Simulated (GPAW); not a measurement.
# Calculated records

Some values are withheld and marked by numbers in brackets.

## A GW chain in GPAW: BN (R3m)

It takes space group R3m (No. 160, trigonal). The conventional cell has a = 2.502 Å, b = 2.502 Å, c = 10.119 Å, α = 90.00°, β = 90.00°, γ = 120.00°. B has 3 N at 1.44 Å nearest. N has 3 B at 1.44 Å nearest. Farther neighbours and most contacts between anions are not listed.

```yaml
method: DFT, LDA, plane waves, PAW (and 1 further level or step)
program: GPAW 26.7.0
settings_of_one_run: cutoff 600 eV, GPAW PAW setups 1.2.1 data release, 6×6×6 k-mesh, nbands 51
cost: 4 runs, 85 s in all on 4 MPI ranks of Arm Neoverse V1, shared host (the runs of this entry)
notes: The cell and positions are those that the Materials Project relaxed with its own functionals (PBE, PBE+U or r2SCAN), kept fixed. This is not the form that BN usually takes at ambient conditions. Only 3 of the mesh’s irreducible points were corrected, so a valley elsewhere could overtake. Bands and cutoff are finite, so the gap is not at the basis limit. The miss can reach some tenths of an eV and take either sign; the mesh is an error of its own.
lda_gap: [1]
g0w0_gap_on_the_mesh: 5.68 eV
g0w0_gap_over_the_zone_rigid_shift: 5.62 eV
gw_settings: 6×6×6 mesh, 41 bands, screening to 100 eV, Godby-Needs plasmon pole
known_limits: not at the basis limit
```

**Question.** What are the withheld values?

[1] LDA gap (BN): 4.04 eV, indirect. A denser mesh or path gives a starting gap of 4.04 eV: the GW mesh misses a band edge, so its gaps are not the fundamental one.

[Paths, hosts, dates, memory and timing lines, banners, echoed tables and standing remarks are left out of the program output.]

[Logs are printed without paths, hosts, clocks, repeated set-up lines and the standing remarks that a program may print on its own settings, such as how far it seeks lower states.]

[Runs of the session that timed out or met a known fault of the program may be left out.]

[Hosts, paths, dates, database ids (printed as entryN), source tags and the programs' standing remarks are cut or masked in the printed files.]
